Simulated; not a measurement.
# Sb_Mg (0) in a 54-atom cell of MgS (Fm-3m), part 2 of 2

One charge state (0) of a substitutional impurity in MgS (Fm-3m), run in a cell of 54 host atoms with 1 Mg taken out and 1 Sb put in.

Plane-wave PAW DFT, PBEsol; relaxation and single points of a defect supercell.

So far: The structure; Relaxation, PBEsol.

### 3. Single point

Level of this step: plane-wave PAW DFT, PBEsol; single point of a neutral defect supercell on the structure relaxed with PBEsol.

The relaxed structure is kept and the sampling changed to a 2×2×2 shifted mesh. This run also reports how far each state near the gap is spread, and the spin density at the nuclei.

The sampling is now a 2×2×2 shifted mesh.

The input, q0_M1.point/input.yaml:

```yaml
crystal:
  checkpoint: "../q0_M1.relax_smeared.run"
  host: checkpoint
basis:
  ecutwfc: 420
  xc_grid: 2
hamiltonian:
  xc: pbesol
kpoints:
  mp_grid: { grid: [2, 2, 2], shift: [0.5, 0.5, 0.5] }
magnetization:
  spin_polarized: true
  initial_magnetization: 1
  spin_locking: { lock_magnetization: hard }
scf:
  occupations: { method: fermi_dirac, width: 0.01 }
  max_iter: 60
output:
  forces: true
  eigenvalues: true
  charged_corrections:
    epsilon: 5.53
    static_epsilon: 14.81
    defect_position: [0.666667, 0.666667, 0.333333]
  eigenstates: { localisation: true }
  populations: true
  efg: {}
  band_densities: [{ bands: [v1, v1] }, { bands: [c1, c1] }]
  write_density: true
  write_potential: true
  volumetric_format: npy
checkpoint:
  read: "../q0_M1.relax_smeared.run"
  write: "../q0_M1.point.run"
  compress: false
  write_wavefunctions: false
  write_every: 100000
```

On the command line:

```console
> dft run input.yaml --threads 4 --pin off --max-ram 7536MiB --backend cpu --events-out ev --progress --plain --runs-dir out
```

Numbers of over 12 decimals in the logs are rounded to 6 here.

Log:

```text
[...]
Warning: the atoms were moved onto the symmetric positions of the space group found under crystal.symmetry.tolerance 1.0e-5 (fractional; [...]
Warning: at least one further symmetry operation maps every atom of the structure, as the run holds it, onto an atom to within 2.65e-5 (fractional), and is not used: no operation is sought that the atoms, as the run holds them, miss by more than 2.00e-5, [...]
Warning: crystal.symmetry: narrowed to the stabiliser of the k-point mesh — unitary ops 2 → 1; [...]
Warning: checkpoint.read: the run can stay near the saved state's solution: 45 site(s) moved relative to the saved geometry (max |Δs| = 4.307e-6 fractional); [...]
crystal.checkpoint: the structure is that of <dir>, a `relax` run, at its step 8: its result, under pbesol at a charge of 0 e; 54 atoms read, 0 with a starting moment; crystal.structure_sha256 for this input is
Sb: output.efg is read without spin–orbit coupling, which moves field gradients at and beside such atoms by some per cent and up to a factor of two; PAW files take it under magnetization.noncollinear and magnetization.spin_orbit
[...]
Crystal: 54 atoms, lattice volume = 939.229 Å³
Basis set: ecut = 420 eV, 18197 PW (Γ), exchange–correlation on 150×150×150 points (8 copies of the dense FFT grid, shifted against one another)
Bands: 273, of which v1, the nominal top of the filled ones, is band 219 counted from 1 (218 counted from 0)
Symmetry: 1 space group operations
k-points: 4 of 8 (time reversal used)
[...]
Starting moments: Σ|m| = 1 μB on 54 of 54 sites; this step starts from the density that it was given
[...]
iter 1 solved again at ethr=7.97e-5 eV; its pass at ethr=3.10e-3 eV (dr2=3.48e-1 eV) is discarded
[...]
SCF iter   7: F=-80089.044176 eV  HF=-80089.044176 eV  |F-HF|=1.19e-9  |Δ(HF+E_count)|=   2.40e-9  Δρ=4.70e-7 (↑4.60e-7 ↓4.70e-7)  dr2=9.14e-9  dr2_m=3.20e-11  M=1.000 μB ∫|m|=1.059 μB  ethr=2.29e-11  ⟨swp⟩=7.5  Hψ=11060  notcnv=0
SCF 1 converged in 7 iterations: F = -80089.044176 eV  dr2 = 9.14e-9
[...]
SCF converged after 7 iterations
Stability checked in part: among states of this total moment the steps that led to this state did not find it unstable. No probe was made; neither looks for a lower state of another moment (fixed_total_moment; see scf.lower_state_search)
Magnetization: 1.0000 μB (219.0000 up, 218.0000 down)
Absolute magnetization: 1.0619 μB (∫|ρ↑−ρ↓|, with the PAW one-centre terms)
[...]
Per-site moments (μB) at R_I (Å): [(0.000132607, 1.052603), (0.00400131, 1.052509), (0.00116769, 1.066729), [... 51 left out ...]
Free energy (F): -80089.044176 eV
[...]
Internal energy: -80089.044176 eV  (E = F + TS)
E sigma→0 (E₀):  -80089.044176 eV
Entropy (-TS):   -0.000000 eV (-0.000 meV/atom)
Fermi energy:    9.576230 (↑ 9.670570, ↓ 8.365278) eV
[...]
--- Forces (eV/Å), atoms counted from 1 ---
  atom   1  Mg    -0.00125851     0.00053818    -0.02049651
  atom   2  S      0.06993206     0.00297629    -0.00286656
  [... 18 atoms left out ...]
  atom  21  Mg    -0.00951651     0.00712287     0.00078605
  [... 6 atoms left out ...]
  atom  28  S      0.00224598    -0.00024332    -0.27074122
  [... 3 atoms left out ...]
  atom  32  S      0.00230618    -0.27108017     0.00002875
  [... 1 atom left out ...]
  atom  34  S      0.02167478    -0.00078548    -0.00079380
  atom  35  Mg    -0.00858193     0.00083940     0.00731094
  [... 8 atoms left out ...]
  atom  44  S     -0.02230225     0.00102966     0.00079163
  atom  45  Mg     0.01053518    -0.00151573     0.00960920
  atom  46  S     -0.00253070     0.27114054    -0.00002776
  [... 3 atoms left out ...]
  atom  50  S     -0.00222009    -0.00029907     0.27074002
  atom  51  Sb     0.00002625     0.00045362     0.00000108
  [... 3 atoms left out ...]
  max |Σ_I F_I| component: 3.68e-7 eV/Å
--- PAW observables at the nuclei: V_zz in 10²¹ V/m², potentials from the cell's mean, atoms counted from 1 ---
  [... 40 lines on atoms farther from the defect left out ...]
  atom  21  Mg V_zz =    +0.287772   η = 0.8262   by run symmetry: allowed
            electrostatic potential = -1101.258547 V   contact ρ = 7762.268078 e/Å³   contact ρ_s (e/Å³): all electrons +0.095804, valence +0.095459
  [... 12 lines on atoms farther from the defect left out ...]
  atom  28  S  V_zz =    +3.641373   η = 0.0907   by run symmetry: allowed
[...]
atom  32  S  V_zz =    +3.641291   η = 0.0915   by run symmetry: allowed
[...]
atom  34  S  V_zz =    +0.067140   η = 0.6361   by run symmetry: allowed
[...]
atom  35  Mg V_zz =    +0.286954   η = 0.8242   by run symmetry: allowed
[...]
atom  44  S  V_zz =    +0.066942   η = 0.6439   by run symmetry: allowed
[...]
atom  45  Mg V_zz =    +0.285476   η = 0.7922   by run symmetry: allowed
[...]
atom  46  S  V_zz =    +3.640105   η = 0.0913   by run symmetry: allowed
[...]
atom  50  S  V_zz =    +3.641392   η = 0.0907   by run symmetry: allowed
[...]
atom  51  Sb V_zz =   -52.026132   η = 0.0064   by run symmetry: allowed
[...]
--- Band table (eV; the first three rows and the last of 8) ---
[...]
[... further k-points left out ...]
--- Löwdin populations: 54 sites ---
  site symbol       q [e]    m [muB]
     0     Mg      8.5671     0.0006
     1      S      7.2817     0.0042
  [... 18 atoms left out ...]
    20     Mg      8.5640     0.0046
  [... 6 atoms left out ...]
    27      S      7.0693     0.0019
  [... 3 atoms left out ...]
    31      S      7.0692     0.0019
  [... 1 atom left out ...]
    33      S      7.1481     0.0790
    34     Mg      8.5640     0.0046
  [... 8 atoms left out ...]
    43      S      7.1481     0.0790
    44     Mg      8.5658     0.0071
    45      S      7.0693     0.0019
  [... 3 atoms left out ...]
    49      S      7.0693     0.0019
    50     Sb     14.5668     0.5538
  [... 3 atoms left out ...]
  spilling = 0.009621 (of n_electrons = 437.000000)
--- Band densities, each state counted as filled ---
  window                                       electrons  max residual (eV)  cut levels
  bands: [v1, v1]                    1.000000 + 1.000000             4.1e-4           0
  bands: [c1, c1]                    1.000000 + 1.000000             4.7e-4           0
```

Wall time 2.6 min (4 threads of Arm Neoverse V2, shared host); peak memory 5 GiB.

The column dr2 measures how far the density is from self-consistency, as an energy; F and HF (Harris–Foulkes) agree once it is small.

Under PBEsol at a 2×2×2 shifted mesh the largest force component on this structure is 0.27 eV/Å, so it isn't at rest in these settings.

From eigenstates.tsv, first k-point; energies on the run's zero. The participation number counts the atoms that a state is spread over, of 54; bands count from 0.

```csv
spin,band,energy (eV),occupation,participation,largest share on,share
down,212,6.236,1.00,26.7,S36,0.06
down,213,6.341,1.00,32.0,S34,0.04
down,214,6.357,1.00,27.8,S34,0.06
down,215,6.613,1.00,33.5,S2,0.04
down,216,6.617,1.00,32.0,S26,0.04
down,217,6.851,1.00,12.7,Sb51,0.17
down,218,9.626,0.00,6.5,Sb51,0.35
down,219,9.998,0.00,22.0,Sb51,0.15
down,220,10.011,0.00,13.5,Sb51,0.22
down,221,10.379,0.00,35.0,Mg41,0.06
down,222,10.402,0.00,31.2,Mg5,0.08
up,213,6.327,1.00,32.8,S24,0.04
up,214,6.345,1.00,28.8,S34,0.06
up,215,6.599,1.00,33.5,S24,0.04
up,216,6.609,1.00,31.9,S26,0.04
up,217,6.762,1.00,13.1,Sb51,0.16
up,218,9.258,1.00,5.7,Sb51,0.37
up,219,9.924,0.00,11.9,Sb51,0.24
up,220,9.936,0.00,18.3,Sb51,0.18
up,221,10.354,0.00,35.7,Mg41,0.05
up,222,10.394,0.00,30.1,Mg5,0.09
up,223,10.432,0.00,35.1,Sb51,0.05
```

Under PBEsol at the first k-point of a 2×2×2 shifted mesh, the highest filled state is spin up, spread over 6 of 54 atoms, and the lowest empty one, 0.37 eV above it, is spin down, spread over 7 of 54 atoms.

Valence electrons by atom (Löwdin), nearest atoms first, with the excess over far atoms of the same element, which can also hold differences between inequivalent host sites (the log counts sites from 0):

```csv
atom,distance from the centre (Å),electrons,excess
Sb51,0.00,14.567,-
S28,2.62,7.069,-0.213
S32,2.63,7.069,-0.213
S46,2.63,7.069,-0.213
S50,2.63,7.069,-0.213
S34,2.87,7.148,-0.134
S44,2.87,7.148,-0.134
Mg35,3.68,8.564,-0.005
```

The largest moments in the atoms' spheres: Sb51 0.22, S34 0.07, S44 0.07, Mg7 0.03, Mg23 0.03, S32 0.00 μB.

Contact couplings A = (2/3) μ0 ge μB gN μN ρs / (2S h), for each element's most abundant magnetic isotope:

```csv
atom,isotope,distance from the centre (Å),contact spin density (e/Å³),A (MHz)
Sb51,121Sb,0.00,-0.730,-116.4
S44,33S,2.87,1.45,73.9
S34,33S,2.87,1.45,73.9
Mg7,25Mg,5.29,1.03,-41.8
Mg23,25Mg,5.29,1.03,-41.8
Mg39,25Mg,3.68,0.146,-5.9
Mg45,25Mg,3.68,0.146,-5.9
Mg49,25Mg,3.68,0.146,-5.9
Mg53,25Mg,3.68,0.146,-5.9
Mg13,25Mg,3.68,0.0958,-3.9
```

Spin density in the ac plane at fractional y = 0.667, through the centre, with atoms of Mg and Sb within 0.45 Å of it.

Ten even steps from '0' (0.000 e/Å³) to '9' (0.065 e/Å³), each cell a mean:
```
0000000000000000000000000000000
0000000000000000000000000000000
0000000000000000000000000000000
0000000000000000000000000000000
0000000000000000000000000000000
0000000000000000000000000000000
0000000000000000000000000000000
0000000000000000000000000000000
0000000000000000000000000000000
0000000000000000000000000000000
0000000000000000000000000000000
0000000000000000112110000000000
0000000000000001256652100000000
0000000000000001269996310000000
0000000000000000123344310000000
0000000000000000000154000000000
0000000000000000001135110000000
0000000000000000001466664100000
0000000000000000000258986310000
0000000000000000000013443210000
0000000000000000000000010000000
0000000000000000000000000000000
0000000000000000000000000000000
0000000000000000000000000000000
```
Columns run along a (11.0 Å), rows up along c (11.0 Å). Atoms in or near the plane, at fractional coordinates: Mg at (0.00, 0.00), Mg at (0.00, 0.33), Mg at (0.00, 0.67), Mg at (0.33, 0.00), Mg at (0.33, 0.33), Mg at (0.33, 0.67), Mg at (0.67, 0.00), Sb at (0.67, 0.33), Mg at (0.66, 0.67).

Valence density in the ac plane at fractional y = 0.667, through the centre, with atoms of Mg and Sb within 0.45 Å of it. It is the smooth field of the valence electrons, not physical close to the nuclei.

Ten steps, logarithmic in the rise over the least value, from '0' (0 e/Å³) to '9' (22 e/Å³), each cell a mean:
```
9830000005885000000379720000026
3420000000242000000014310000001
0000000000000000000000000000000
0000000000000000000000000000000
0000000000000000000000000000000
0000000001000000000000000000000
5100000036630000002664000000146
9710000038983000002799400000059
9730000005885000000478610000026
3310000000232000000013200000001
0000000000000000000000000000000
0000000000000000000000000000000
0000000000000000001100000000000
0000000000000000012321000000000
5200000036630000024665210000046
9720000038983000013798521000059
9840000006884000002578741000026
2310000000232000000135431000000
0000000000000000000011211000000
0000000000000000000000000000000
0000000000000000000000000000000
0000000000000000000000000000000
5100000026630000001564000000046
9610000038983000001799500000059
```
Columns run along a (11.0 Å), rows up along c (11.0 Å). Atoms in or near the plane, at fractional coordinates: Mg at (0.00, 0.00), Mg at (0.00, 0.33), Mg at (0.00, 0.67), Mg at (0.33, 0.00), Mg at (0.33, 0.33), Mg at (0.33, 0.67), Mg at (0.67, 0.00), Sb at (0.67, 0.33), Mg at (0.66, 0.67).

Electrostatic potential energy in the ac plane at fractional y = 0.667, through the centre, with atoms of Mg and Sb within 0.45 Å of it. With pseudopotentials it is smooth inside the atoms' cores, unlike the true potential.

Ten even steps from '0' (-63 eV) to '9' (11 eV), each cell a mean:
```
0168999985104899999620279999973
6678999998767899999976689999998
9999999999999999999999899999999
9999999999999999999999999999999
9999999999999999999999999999999
9999999988899999998889999999888
5899999863478999997436899999853
0379999961016999997200589999840
0168999985114899998620379999973
6678999998767899999986689999998
9999999999999999999999999999999
9999999999999999999999999999999
9999999999999999999999999999999
9999999988899999987778999999888
5799999863479999986556799999853
0379999860027999986565579999850
0168999984115899997655568999974
7678999998767899999866668999998
9999999999999999999998889999999
9999999999999999999999999999999
9999999999999999999999999999999
9999999988899999998889999999888
5899999863479999997546899999854
0389999861016999997300589999840
```
Columns run along a (11.0 Å; values clipped at the 3rd and 97th percentile), rows up along c (11.0 Å). Atoms in or near the plane, at fractional coordinates: Mg at (0.00, 0.00), Mg at (0.00, 0.33), Mg at (0.00, 0.67), Mg at (0.33, 0.00), Mg at (0.33, 0.33), Mg at (0.33, 0.67), Mg at (0.67, 0.00), Sb at (0.67, 0.33), Mg at (0.66, 0.67).

### 4. Outcome

| Property | Result |
| --- | --- |
| charge | 0 |
| total moment | 1.00 μB, locked in the input |
| energy gained in the first finished relaxation of this state as set up | 0.81 eV, from the randomly displaced start |
| largest displacement from the ideal sites | 0.28 Å |
| neighbours of Sb51 | S 2.63, S 2.63, S 2.63, S 2.63, S 2.87, S 2.87 Å |
| move of Sb51 off its site | 0.00 Å |
| highest filled state at the first k-point | spin up, spread over 6 of 54 atoms |
| lowest empty state at the first k-point | 0.37 eV above it, spin down, spread over 7 of 54 atoms |

At charge 0 the cell relaxes by 0.81 eV from its start (a figure that depends in part on that start) in its first finished relaxation; after the last one (PBEsol) atoms stand up to 0.28 Å from the ideal sites; at the first k-point the highest filled state is spread over 6 of 54 atoms and the lowest empty one lies 0.37 eV above it. place-levels (PBEsol) holds charge 0 at 1 μB. The energy fell by 0.815 eV from the randomly displaced start; against the sites as typed, S34 ends farthest off, by 0.28 Å, once the mean shift is taken out. Keep in mind: PBEsol makes the gap too small and tends to spread out bound carriers; spin–orbit coupling, which can matter with heavy atoms, is left out; force components of up to 0.27 eV/Å remain in a run at the final settings.

[Logs are printed without paths, hosts, clocks, repeated set-up lines and the standing remarks that a program may print on its own settings, such as how far it seeks lower states.]

[Hosts, paths, dates, database ids (printed as entryN), source tags and the programs' standing remarks are cut or masked in the printed files.]

[A defect's name tells the site on which it was built; relaxed atoms can leave that site.]

[For some hosts the program warned that the k-mesh of the response run may be too coarse for force constants and the static dielectric constant; such warnings are not shown here.]
